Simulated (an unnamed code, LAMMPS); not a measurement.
## Neighbourhoods of single atoms in Na+ FSI- in dimethoxyethane and ethylene carbonate and a fluorinated ether (TTE) at 350 K (144 atoms)

Density of this cell: 1.47 g/cm³. The cell holds 144 atoms: 36 F, 34 C, 22 O, 44 H, 2 N, 4 S and 2 Na. Cell: a = 12.405 Å, b = 12.405 Å, c = 12.405 Å, α = 90.0°, β = 90.0°, γ = 90.0°. 2 dimethoxyethane, 2 ethylene carbonate, 4 a fluorinated ether (TTE), 2 Na+, 2 FSI- placed at random, at 1.47 g/cm³; overlaps pushed apart, then 10 ps at 550 K with Joung-Cheatham ions (J. Phys. Chem. B 112, 9020 (2008)); MMFF94 bonds, angles, torsions, charges and radii (Halgren, J. Comput. Chem. 17, 490 (1996)) in harmonic and 12-6 forms; charges of ions scaled by 0.8. Snapshot after 30 ps at 350 K and fixed volume.

Computed with the unnamed code: Kohn-Sham DFT, PBE+D4, PAW (set soft_2), plane waves; cutoff 420 eV, Γ point, fixed occupations. Geometry: the geometry as built.

The whole cell was solved; only parts of it are printed.

A closer look about S130, which bears the longest force: 46 atoms, nearest first, numbered in the order of the input, with positions taken from that point.

| atom | x | y | z | distance (Å) | intrinsic-atomic-orbital charge (e) | Fx | Fy | Fz (eV/Å) |
| --- | --- | --- | --- | --- | --- | --- | --- | --- |
| S130 | 0.00 | 0.00 | 0.00 | 0.00 | 2.32 | -2.31 | 0.50 | -3.81 |
| O132 | -0.14 | 1.45 | -0.15 | 1.46 | -0.87 | 0.55 | -0.81 | -0.23 |
| O131 | -1.23 | -0.76 | -0.20 | 1.46 | -0.88 | 0.63 | 0.36 | 0.89 |
| N125 | 1.02 | -0.47 | 1.08 | 1.56 | -1.02 | 0.54 | 0.18 | -0.33 |
| F133 | 0.82 | -0.50 | -1.27 | 1.59 | -0.49 | 0.87 | 0.14 | -0.33 |
| S126 | 0.46 | -0.11 | 2.46 | 2.51 | 2.40 | 0.16 | -0.66 | 3.32 |
| F129 | -0.41 | 1.16 | 2.26 | 2.57 | -0.48 | -1.44 | 1.82 | -0.14 |
| H104 | -2.36 | 0.26 | 1.73 | 2.94 | 0.15 | -0.94 | -0.69 | 0.34 |
| H80 | 3.09 | 0.72 | -0.07 | 3.17 | 0.19 | -0.03 | -0.31 | 0.49 |
| H51 | -2.36 | 1.88 | -1.00 | 3.18 | 0.21 | -0.26 | 0.46 | -0.87 |
| F60 | 0.94 | -2.94 | 0.75 | 3.18 | -0.27 | -0.99 | -1.06 | 1.17 |
| O128 | -0.50 | -1.04 | 3.02 | 3.23 | -0.90 | 0.33 | -0.52 | -0.19 |
| H100 | -2.37 | -2.25 | 1.00 | 3.41 | 0.21 | 2.43 | 0.26 | -0.79 |
| O127 | 1.44 | 0.43 | 3.37 | 3.69 | -0.90 | 1.13 | -0.80 | -0.08 |
| H70 | 2.88 | -1.95 | -1.33 | 3.73 | 0.23 | 0.57 | 0.50 | -0.54 |
| F41 | -1.37 | 1.26 | -3.32 | 3.81 | -0.25 | -0.08 | -1.70 | 0.49 |
| H34 | 2.21 | 2.85 | -1.36 | 3.85 | 0.20 | 0.10 | -0.69 | 0.07 |
| C94 | -3.31 | -0.07 | 2.25 | 4.00 | -0.29 | -0.05 | -0.16 | -1.20 |
| H71 | 3.15 | -2.46 | 0.29 | 4.00 | 0.21 | -0.19 | 0.18 | 0.93 |
| C73 | 3.95 | 0.80 | 0.59 | 4.08 | -0.31 | 0.65 | -0.04 | 1.57 |
| C38 | -2.94 | 2.19 | -1.92 | 4.14 | 0.40 | -0.76 | 0.67 | 1.49 |
| C62 | 3.12 | -2.81 | -0.72 | 4.26 | -0.20 | -1.51 | -0.68 | -0.40 |
| C92 | -3.26 | -2.32 | 1.51 | 4.28 | -0.16 | -1.87 | -0.12 | 2.28 |
| F32 | 0.97 | 2.08 | -3.65 | 4.31 | -0.27 | 0.72 | -0.13 | 0.71 |
| O61 | 1.98 | -3.70 | -1.02 | 4.32 | -0.39 | -0.19 | -0.96 | 0.93 |
| C58 | 1.34 | -4.12 | 0.20 | 4.34 | 0.69 | 2.96 | 1.84 | -2.77 |
| O74 | 4.10 | -0.37 | 1.49 | 4.38 | -0.41 | -0.84 | 0.68 | -1.26 |
| F57 | -0.79 | -4.26 | -0.66 | 4.39 | -0.29 | 0.31 | -0.49 | -0.52 |
| C40 | -2.03 | 2.38 | -3.13 | 4.42 | 0.69 | 0.61 | 1.32 | -2.35 |
| H81 | 3.89 | 1.72 | 1.26 | 4.44 | 0.16 | -0.07 | -0.66 | -0.81 |
| H102 | -4.17 | 0.07 | 1.56 | 4.45 | 0.14 | 0.39 | 0.15 | 0.04 |
| O93 | -3.34 | -1.45 | 2.67 | 4.52 | -0.41 | 0.53 | 0.18 | -0.42 |
| F42 | -1.00 | 3.29 | -2.95 | 4.53 | -0.31 | -1.05 | 0.71 | 1.12 |
| H101 | -4.00 | -1.96 | 0.82 | 4.53 | 0.18 | -0.80 | -0.20 | -0.61 |
| F37 | -3.89 | 1.24 | -2.15 | 4.61 | -0.28 | 0.21 | -0.81 | -0.50 |
| H103 | -3.47 | 0.60 | 3.08 | 4.68 | 0.19 | -0.16 | 0.01 | 0.85 |
| F138 | -0.96 | -0.85 | -4.50 | 4.68 | -0.48 | -0.90 | 0.01 | 1.15 |
| H54 | -1.70 | 1.47 | 4.17 | 4.73 | 0.20 | 0.08 | -0.35 | 0.48 |
| N134 | 1.36 | -0.99 | -4.58 | 4.88 | -1.02 | 0.75 | 0.35 | 0.50 |
| H79 | 4.85 | 0.84 | -0.03 | 4.92 | 0.17 | 0.34 | 0.34 | -0.25 |
| C26 | 2.70 | 3.69 | -1.85 | 4.93 | -0.18 | -1.36 | 0.44 | 1.23 |
| F24 | 2.40 | 4.32 | 0.56 | 4.97 | -0.29 | 0.10 | -0.05 | 0.77 |
| C56 | 0.17 | -5.07 | -0.07 | 5.07 | 0.38 | -0.74 | 0.49 | -1.17 |
| H35 | 1.94 | 4.46 | -1.69 | 5.15 | 0.19 | -0.05 | 0.37 | -0.83 |
| F49 | -1.94 | 3.30 | 3.47 | 5.17 | -0.29 | -0.30 | 0.08 | -0.15 |
| F39 | -3.69 | 3.31 | -1.70 | 5.24 | -0.29 | 0.67 | 0.41 | 0.12 |

The surroundings of N134, one of the 2 N atoms, nearest first, numbered as they follow in the input and with coordinates relative to it.

| atom | x | y | z | distance (Å) | intrinsic-atomic-orbital charge (e) | Fx | Fy | Fz (eV/Å) |
| --- | --- | --- | --- | --- | --- | --- | --- | --- |
| N134 | 0.00 | 0.00 | 0.00 | 0.00 | -1.02 | 0.75 | 0.35 | 0.50 |
| S135 | -1.18 | 0.15 | -0.98 | 1.54 | 2.37 | -2.33 | 0.20 | -1.79 |
| S139 | 1.36 | 0.06 | -0.79 | 1.57 | 2.31 | 3.70 | 0.26 | -0.48 |
| F138 | -2.31 | 0.14 | 0.08 | 2.32 | -0.48 | -0.90 | 0.01 | 1.15 |
| F142 | 2.33 | 0.06 | 0.51 | 2.39 | -0.49 | -0.67 | 0.26 | 0.30 |
| O140 | 1.74 | -1.18 | -1.41 | 2.53 | -0.87 | -0.45 | -0.24 | -0.43 |
| O136 | -1.53 | -1.03 | -1.75 | 2.54 | -0.91 | 0.69 | -0.13 | -0.27 |
| O137 | -1.33 | 1.42 | -1.67 | 2.56 | -0.89 | -0.09 | -1.18 | 0.63 |
| O141 | 1.77 | 1.29 | -1.50 | 2.65 | -0.87 | -0.78 | -1.75 | 1.30 |
| F32 | -0.39 | 3.07 | 0.94 | 3.23 | -0.27 | 0.72 | -0.13 | 0.71 |
| F133 | -0.54 | 0.50 | 3.31 | 3.39 | -0.49 | 0.87 | 0.14 | -0.33 |
| H17 | -1.55 | -3.34 | -0.39 | 3.70 | 0.20 | 0.08 | -0.47 | 0.21 |
| H70 | 1.52 | -0.96 | 3.25 | 3.72 | 0.23 | 0.57 | 0.50 | -0.54 |
| F41 | -2.73 | 2.25 | 1.26 | 3.75 | -0.25 | -0.08 | -1.70 | 0.49 |
| F31 | 0.62 | 3.80 | -0.79 | 3.93 | -0.29 | 0.42 | 1.07 | 0.32 |
| H53 | -3.36 | 2.17 | -0.94 | 4.11 | 0.19 | 0.22 | 0.99 | 0.01 |
| H18 | -3.39 | -2.21 | 0.76 | 4.12 | 0.21 | 0.32 | 1.55 | -0.66 |
| Na144 | 0.47 | 3.06 | -2.72 | 4.12 | 0.78 | 0.63 | 1.07 | -1.18 |
| C30 | 0.35 | 4.13 | 0.52 | 4.18 | 0.38 | -0.43 | -0.82 | -0.23 |
| H52 | -2.20 | 3.57 | -0.65 | 4.24 | 0.18 | -0.15 | -0.23 | -0.52 |
| F28 | 2.38 | 3.21 | 1.46 | 4.25 | -0.27 | 0.81 | -1.66 | -1.00 |
| H114 | 4.29 | 0.74 | 0.06 | 4.36 | 0.21 | 0.14 | -0.25 | -0.54 |

Length of the force by element:

| element | coordination | atoms | mean length of the force (eV/Å) | spread | least | most |
| --- | --- | --- | --- | --- | --- | --- |
| C | all | 34 | 1.69 | 0.794 | 0.618 | 4.46 |
| F | all | 36 | 1.14 | 0.508 | 0.345 | 2.52 |
| H | all | 44 | 0.969 | 0.546 | 0.155 | 2.57 |
| N | all | 2 | 0.812 | 0.156 | 0.656 | 0.968 |
| Na | all | 2 | 1.27 | 0.442 | 0.830 | 1.71 |
| O | all | 22 | 1.41 | 0.709 | 0.575 | 3.23 |
| S | all | 4 | 3.64 | 0.563 | 2.94 | 4.48 |

Intrinsic-atomic-orbital charges by element:

| element | coordination | atoms | mean charge (e) | spread | least | most |
| --- | --- | --- | --- | --- | --- | --- |
| C | all | 34 | 0.187 | 0.369 | -0.322 | 0.695 |
| F | all | 36 | -0.305 | 0.0648 | -0.492 | -0.247 |
| H | all | 44 | 0.188 | 0.0238 | 0.144 | 0.233 |
| N | all | 2 | -1.02 | 0.0027 | -1.02 | -1.02 |
| Na | all | 2 | 0.776 | 0.005 | 0.771 | 0.781 |
| O | all | 22 | -0.570 | 0.242 | -0.908 | -0.336 |
| S | all | 4 | 2.35 | 0.0374 | 2.31 | 2.40 |

The force components of 0.89 eV/Å r.m.s. hold both thermal displacement and the mismatch between the potential that made the cell and DFT, above all in bond lengths inside molecules. The network of contacts between molecules at the start is that of the classical potential that made the cell, and needn't be the one that DFT or experiment would give. The program warns that the dispersion model switches its C6 values near this geometry, which can put artefacts into forces and pressure. The density was typed from a rule of thumb and may lie off the real one at this temperature. Only the Γ point is sampled, in a cell whose shortest periodic width is 12 Å.

The run (unnamed code, SCF and DOS, PBE+D4, NaH22C17S2NO11F18, 144 atoms, k-mesh 1×1×1, cutoff 420 eV) took 26 s on 8 threads of Arm Neoverse V1, shared host.

[Hosts, paths, dates, database ids (printed as entryN), source tags and the programs' standing remarks are cut or masked in the printed files.]

[The MMFF94 radii named for the starting cell were scaled by 0.96; in molecules described by MMFF94, hydrogen bound to N, O or S took a small fixed 12-6 site in their place.]
